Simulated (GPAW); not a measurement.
# Optical response of W2C

Aim: the dielectric function of W2C, and the optical constants that follow from it.

Program: GPAW 26.7.0. Level of theory: DFT, PBE, plane-wave PAW (GPAW data sets), scalar-relativistic, RPA, optical limit. Results are calculated unless marked as measured.

### 1. The starting structure

It takes space group P-3m1 (No. 164, trigonal). The conventional cell has a = 3.070 Å, b = 3.070 Å, c = 4.678 Å, α = 90.00°, β = 90.00°, γ = 120.00°. Nearest to W lie 3 C at 2.13 Å. C has 6 W at 2.13 Å nearest. Farther neighbours are not listed.

Coordinates:

```
W C
1.0
     3.07005    0.00000    0.00000
    -1.53502    2.65874    0.00000
     0.00000    0.00000    4.67843
W C
2 1
Direct
  0.66667 0.33333 0.25367
  0.33333 0.66667 0.74633
  0.00000 0.00000 0.00000
```

### 2. Bands for the response

At the fixed density, many empty bands are solved on the mesh of the response, since the spectrum sums over them.

This step: DFT, PBE, plane-wave PAW (GPAW data sets), scalar-relativistic, bands at fixed density (GPAW 26.7.0).

File nscf.py:

```python
from ase.dft.bandgap import bandgap
from gpaw import GPAW, FermiDirac

calc = GPAW('gs.gpw').fixed_density(kpts={'size': (18, 18, 9), 'gamma': True}, nbands=52, convergence={'bands': 46},
                                    occupations=FermiDirac(0.05), txt='nscf.txt')
print('gap (eV)', bandgap(calc, output=None)[0])
print('direct gap (eV)', bandgap(calc, direct=True, output=None)[0])
print('top band over the Fermi level (eV)', min(calc.get_eigenvalues(kpt=k)[45] for k in range(len(calc.get_ibz_k_points()))) - calc.get_fermi_level())
calc.write('full.gpw', mode='all')
```

The run is started by

```bash
OMP_NUM_THREADS=1 python nscf.py
```

Numbers of over 12 decimals in the logs are rounded to 6 here.

Output:

```text
Diagonalizing LCAO Hamiltonian
Converting LCAO to pw mode
convergence criteria:
- Maximum integral of absolute [eigenst]ate change: 4e-08 eV^2 / valence electron
maximum number of iterations: 150

SCF iterations
|iter     |      energy | eigst |  dens |
|iter:   1||             | +3.24 |       |
|iter:   2||             | +2.04 |       |
|iter:   3||             | +0.78 |       |
|iter:   4||             | -0.56 |       |
|iter:   5||             | -1.60 |       |
|iter:   6||             | -2.75 |       |
|iter:   7||             | -3.68 |       |
|iter:   8||             | -4.86 |       |
|iter:   9||             | -5.81 |       |
|iter:  10||             | -6.94 |       |
|iter:  11||             | -7.57c|       |
SCF steps: 11
  __  _  _
 | _ |_)|_||  |
 |__||  | ||/\| - 26.7.0

Versions:
  Python: 3.12.14
  ASE:    3.29.0
  Numpy:  2.5.5
  Scipy:  1.18.1
  Libxc:  7.0.0

Input parameters:
  mode=PW(ecut=500.0),
  convergence={'bands': 46},
  gpts=array([16, 16, 25]),
  kpts=MonkhorstPack(size=(18, 18, 9), gamma=True),
  maxiter=150,
  nbands=52,
  occupations=Occupations(name='fermi-dirac', width=0.05, fixmagmom=False),
  parallel={},
  xc=XC(name='PBE')

--- standard output ---
gap (eV) 0.0
direct gap (eV) 0.0
top band over the Fermi level (eV) 35.388946
```

Run time: 3.8 min. Hardware: 1 thread of Arm Neoverse V1, shared host; peak memory 0.46 GiB.

### 3. Dielectric function, RPA

Local fields let the induced charge screen the field inside the cell, which as a rule lowers ε, most along directions where the density is uneven.

This step: DFT, PBE, plane-wave PAW (GPAW data sets), scalar-relativistic, RPA, optical limit (GPAW 26.7.0).

File df.py:

```python
from gpaw.response.df import DielectricFunction

df = DielectricFunction('full.gpw', frequencies={'type': 'nonlinear', 'domega0': 0.03, 'omega2': 8},
                        ecut=50,
                        eta=0.15,
                        nbands=46,
                        rate=0.05,
                        txt='df.txt')
for direction in ['x', 'z']:
    df.get_dielectric_function(xc='RPA', direction=direction, filename=f'df_{direction}.csv')
```

The run is started by

```bash
OMP_NUM_THREADS=1 python df.py
```

Output:

```text
Using integrator: PointIntegrator
NonLinearFrequencyDescriptor(from 0.000 to 114.687 eV, 552 points)
Nonperiodic BCs:  [False False False]
Using integrator: PointIntegrator
NonLinearFrequencyDescriptor(from 0.000 to 114.687 eV, 552 points)
Nonperiodic BCs:  [False False False]
Using integrator: PointIntegrator

Calculating chi0 body with:
    Ground state adapter containing:
    Number of spins: 1
    Number of kpoints: 2916
    Number of irreducible kpoints: 293
    Number of completely occupied states: 15
    Number of partially occupied states: 20

    Linear response parametrization:
    q_c: [0.0, 0.0, 0.0]
    Number of frequency points: 552
    Planewave cutoff: 50.0
    Number of bands: 46
    Number of planewaves: 35
    Broadening (eta): 0.15

Integrating chi0 body.

Symmetries of q_c:
    Direct symmetries (Uq -> q): 12
    Indirect symmetries (TUq -> q): 0
In total 12 allowed symmetries.

293 groups of equivalent kpoints. 89.951989% reduction.

Integral kind: spectral function

Calculating chi0 optical extensions with:
    Ground state adapter containing:
    Number of spins: 1
    Number of kpoints: 2916
    Number of irreducible kpoints: 293
    Number of completely occupied states: 15
    Number of partially occupied states: 20

    Linear response parametrization:
    Number of frequency points: 552
    Planewave cutoff: 50.0
    Number of bands: 46
    Number of planewaves: 35
    Broadening (eta): 0.15
Integrating chi0 head and wings.

Symmetries of q_c:
    Direct symmetries (Uq -> q): 12
    Indirect symmetries (TUq -> q): 0
In total 12 allowed symmetries.

293 groups of equivalent kpoints. 89.951989% reduction.

Integral kind: spectral function wings

Calculating drude chi0 with:
    Number of frequency points:552
    Plasma frequency decay rate: 0.05 eV

    Ground state adapter containing:
    Number of spins: 1
    Number of kpoints: 2916
    Number of irreducible kpoints: 293
    Number of completely occupied states: 15
    Number of partially occupied states: 20

Symmetries of q_c:
    Direct symmetries (Uq -> q): 12
    Indirect symmetries (TUq -> q): 0
In total 12 allowed symmetries.

293 groups of equivalent kpoints. 89.951989% reduction.

Integral kind: intraband
Plasma frequency:
[[5.78+0.j 0.  -0.j 0.  +0.j]
 [0.  -0.j 5.78+0.j 0.  +0.j]
 [0.  +0.j 0.  +0.j 6.86+0.j]]
```

The job ended after 51 s (1 thread; peak memory 0.28 GiB).

Some rows of df_x.csv (energy; Re and Im without local fields; Re and Im with them):

```text
0.000000, 13459.238802, 0.000000, 13458.838360, 0.000000
0.460735, -99.183618, 66.229185, -99.570737, 65.969127
0.943989, -25.116720, 43.969924, -25.047768, 43.704438
1.451455, -3.667512, 25.626837, -3.602101, 25.436765
1.984998, -5.053379, 17.077221, -5.036827, 17.131740
2.546682, 0.779222, 12.007672, 0.718097, 12.001091
3.138794, 3.841795, 12.687096, 3.721267, 12.609126
3.763875, 3.790909, 14.601569, 3.784091, 14.527362
4.424758, 0.384734, 14.752614, 0.414865, 14.416464
5.124608, -2.823828, 12.422239, -2.245919, 12.724093
5.866977, -2.308568, 8.620585, -2.345873, 8.935320
6.655862, -2.102028, 6.528583, -2.322058, 6.697751
7.495775, -0.431926, 6.150879, -0.584744, 6.208083
8.391833, -0.622575, 5.909577, -0.708803, 5.943730
9.349861, -1.092923, 5.670641, -1.184555, 5.705940
10.376517, -2.346708, 4.642165, -2.477117, 4.807246
11.479449, -1.541714, 3.326787, -1.852086, 3.444558
12.667487, -1.029842, 3.308589, -1.368385, 3.182042
13.950874, -1.355879, 2.689710, -1.558714, 2.513052
```

The Im ε has structure finer than the step of the table below, so its rows give means over 0.5 eV, whole bins alone (the curve runs from 0.305 to 14.0 eV). Peaks (eV: height): E ∥ z 2.21: 17.3, 6.33: 12.4.

Sum at mesh points, not converged in k. The Im ε by photon energy; means over each step:

| photon energy (eV) | E ∥ x | E ∥ z |
| --- | --- | --- |
| 1.0 | 40.1 | 29.6 |
| 1.5 | 25.6 | 18.3 |
| 2.0 | 17.6 | 15.2 |
| 2.5 | 12.6 | 13.6 |
| 3.0 | 12.6 | 11.9 |
| 3.5 | 13.8 | 12.0 |
| 4.0 | 15.1 | 9.95 |
| 4.5 | 14.2 | 9.39 |
| 5.0 | 13.0 | 9.42 |
| 5.5 | 10.2 | 10.1 |
| 6.0 | 8.63 | 11.2 |
| 6.5 | 7.36 | 11.4 |
| 7.0 | 5.91 | 7.78 |
| 7.5 | 6.16 | 6.73 |
| 8.0 | 6.08 | 5.78 |
| 8.5 | 5.98 | 6.17 |
| 9.0 | 5.95 | 5.80 |
| 9.5 | 5.78 | 6.11 |
| 10.0 | 5.70 | 5.19 |
| 10.5 | 4.56 | 4.17 |
| 11.0 | 3.71 | 3.39 |
| 11.5 | 3.38 | 2.90 |
| 12.0 | 3.11 | 2.80 |
| 12.5 | 3.18 | 3.14 |
| 13.0 | 3.17 | 3.26 |
| 13.5 | 2.83 | 2.99 |

Values under 1 per cm are given as 1; sum at mesh points, not converged in k. Absorption coefficient against photon energy:

| photon energy (eV) | E ∥ x (1/cm) | E ∥ z (1/cm) |
| --- | --- | --- |
| 0.492 | 4.8e5 | 6.1e5 |
| 1.010 | 6.0e5 | 6.2e5 |
| 1.486 | 5.8e5 | 6.0e5 |
| 1.985 | 6.8e5 | 5.5e5 |
| 2.508 | 6.2e5 | 7.0e5 |
| 3.018 | 6.8e5 | 7.1e5 |
| 3.510 | 7.9e5 | 8.4e5 |
| 3.980 | 1.0e6 | 8.7e5 |
| 4.516 | 1.2e6 | 9.0e5 |
| 4.981 | 1.4e6 | 9.6e5 |
| 5.515 | 1.4e6 | 1.1e6 |
| 6.021 | 1.4e6 | 1.3e6 |
| 6.494 | 1.5e6 | 1.7e6 |
| 6.985 | 1.4e6 | 1.7e6 |
| 7.496 | 1.4e6 | 1.6e6 |
| 8.026 | 1.5e6 | 1.5e6 |
| 8.516 | 1.6e6 | 1.6e6 |
| 9.023 | 1.7e6 | 1.7e6 |
| 9.483 | 1.8e6 | 1.9e6 |
| 10.026 | 2.1e6 | 2.1e6 |
| 10.519 | 2.1e6 | 2.0e6 |
| 11.029 | 2.0e6 | 2.0e6 |
| 11.479 | 2.0e6 | 1.9e6 |
| 12.023 | 1.9e6 | 1.7e6 |
| 12.504 | 2.0e6 | 1.8e6 |
| 13.000 | 2.1e6 | 2.0e6 |
| 13.512 | 2.2e6 | 2.0e6 |

The loss function −Im 1/ε at q → 0 has structure finer than the step of the table below, so its rows give means over 0.5 eV, whole bins alone (the curve runs from 0.305 to 14.0 eV). Peaks (eV: height): E ∥ z 12.10: 0.322.

Sum at mesh points, not converged in k. Loss function −Im 1/ε at q → 0 against energy loss; means over each step:

```csv
energy loss (eV),E ∥ x,E ∥ z
1.0,0.0203,0.0160
1.5,0.0371,0.0412
2.0,0.0542,0.0641
2.5,0.0784,0.0737
3.0,0.0730,0.0829
3.5,0.0653,0.0826
4.0,0.0638,0.0997
4.5,0.0705,0.102
5.0,0.0757,0.0997
5.5,0.0921,0.0931
6.0,0.109,0.0874
6.5,0.123,0.0845
7.0,0.160,0.115
7.5,0.161,0.138
8.0,0.162,0.164
8.5,0.165,0.158
9.0,0.164,0.166
9.5,0.165,0.152
10.0,0.156,0.157
10.5,0.170,0.180
11.0,0.203,0.208
11.5,0.231,0.263
12.0,0.263,0.315
12.5,0.268,0.298
13.0,0.260,0.273
13.5,0.260,0.285
```

Sum at mesh points, not converged in k. The Im ε, E ∥ x by photon energy; read off at these points:

```
photon energy (eV)  without local fields  with local fields
               0.5                  61.9               61.6
               1.0                  39.5               39.3
               1.5                  26.5               26.3
               2.0                  16.8               16.9
               2.5                  12.3               12.3
               3.0                  12.9               12.9
               3.5                  14.1               13.9
               4.0                  15.4               15.3
               4.5                  14.6               14.2
               5.0                  13.1               13.2
               5.5                  9.59               10.0
               6.0                  8.24               8.52
               6.5                  7.07               7.33
               7.0                  5.73               5.85
               7.5                  6.15               6.21
               8.0                  6.00               6.03
               8.5                  5.91               5.95
               9.0                  5.84               5.92
               9.5                  5.77               5.81
              10.0                  5.62               5.81
              10.5                  4.37               4.54
              11.0                  3.52               3.69
              11.5                  3.30               3.42
              12.0                  3.04               3.06
              12.5                  3.28               3.19
              13.0                  3.42               3.21
              13.5                  3.03               2.84
```

The reflectivity at normal incidence has structure finer than the step of the table below, so its rows give means over 0.5 eV, whole bins alone (the curve runs from 0.305 to 14.0 eV). Peaks (eV: height): E ∥ x 5.22: 50.5, 10.66: 45.3, 13.60: 42.1; E ∥ z 2.36: 53.5, 6.76: 50.7, 8.77: 39.8, 10.95: 46.2.

Sum at mesh points, not converged in k. The reflectivity at normal incidence by photon energy; means over each step:

```
photon energy (eV)  E ∥ x (%)  E ∥ z (%)
               1.0       74.0       80.8
               1.5       62.0       65.8
               2.0       57.1       51.7
               2.5       45.6       49.6
               3.0       41.8       43.0
               3.5       43.0       43.3
               4.0       46.1       40.3
               4.5       47.9       37.4
               5.0       49.1       37.0
               5.5       48.9       38.2
               6.0       46.1       41.7
               6.5       45.7       48.3
               7.0       39.8       47.4
               7.5       36.4       42.9
               8.0       37.0       39.1
               8.5       36.6       38.2
               9.0       37.7       38.2
               9.5       38.6       41.3
              10.0       42.4       45.2
              10.5       45.2       45.3
              11.0       43.6       45.0
              11.5       41.1       40.3
              12.0       38.2       33.6
              12.5       36.7       31.8
              13.0       38.0       34.8
              13.5       41.3       36.0
```

Optical constants at common wavelengths, from n + ik = √ε:

| wavelength (nm) | n x | k x | R (%) x | 1/α x | n z | k z | R (%) z | 1/α z |
| --- | --- | --- | --- | --- | --- | --- | --- | --- |
| 1550 | 4.06 | 6.693 | 76.9 | 18 nm | 2.56 | 7.741 | 85.9 | 16 nm |
| 1064 | 2.92 | 4.940 | 70.6 | 17 nm | 2.26 | 5.196 | 76.0 | 16 nm |
| 800 | 3.42 | 3.931 | 60.9 | 16 nm | 2.35 | 3.843 | 63.8 | 17 nm |
| 450 | 2.79 | 2.142 | 41.1 | 17 nm | 2.48 | 2.323 | 43.3 | 15 nm |
| 308 | 3.03 | 2.524 | 46.4 | 9.7 nm | 2.31 | 2.122 | 40.2 | 12 nm |
| 248 | 2.43 | 2.713 | 49.2 | 7.3 nm | 2.47 | 1.907 | 37.0 | 10 nm |
| 193 | 1.67 | 2.319 | 46.6 | 6.6 nm | 2.33 | 2.600 | 47.8 | 5.9 nm |

A polished face would reflect 51 % of daylight and look faintly yellow (CIE x = 0.328, y = 0.350 under D65).

### 4. Summary of results

At this level (PBE, RPA) W2C is a metal. The mesh is too coarse to trust the carriers' weight, the reflectivity or the colour to better than tens of per cent. A polished face would reflect 51 % of daylight and look faintly yellow (CIE x = 0.328, y = 0.350 under D65). The carriers' damping of 0.05 eV is typed, not computed; it shapes the response at the lowest energies. Spin-orbit coupling is left out although heavy atoms are present. In this version of GPAW the matrix elements of the optical limit are incomplete, which can lower ε − 1 by up to a tenth where first-row anions or d states rule, and shift it by more in d metals. GPAW's carrier term has the form −ωp²/(ω + i·rate)², which damps like twice the rate and fails at low energy, so the curves leave the lowest energies out. The sum runs over mesh points 0.15 Å⁻¹ apart with no interpolation, so peaks are partly noise of the mesh, and the Drude plasma energy, a sum over the Fermi surface, isn't converged.

[Machine, clock and banner lines and Python warnings are left out of the logs.]

[Logs are printed without paths, hosts, clocks, repeated set-up lines and the standing remarks that a program may print on its own settings, such as how far it seeks lower states.]

[Hosts, paths, dates, database ids (printed as entryN), source tags and the programs' standing remarks are cut or masked in the printed files.]
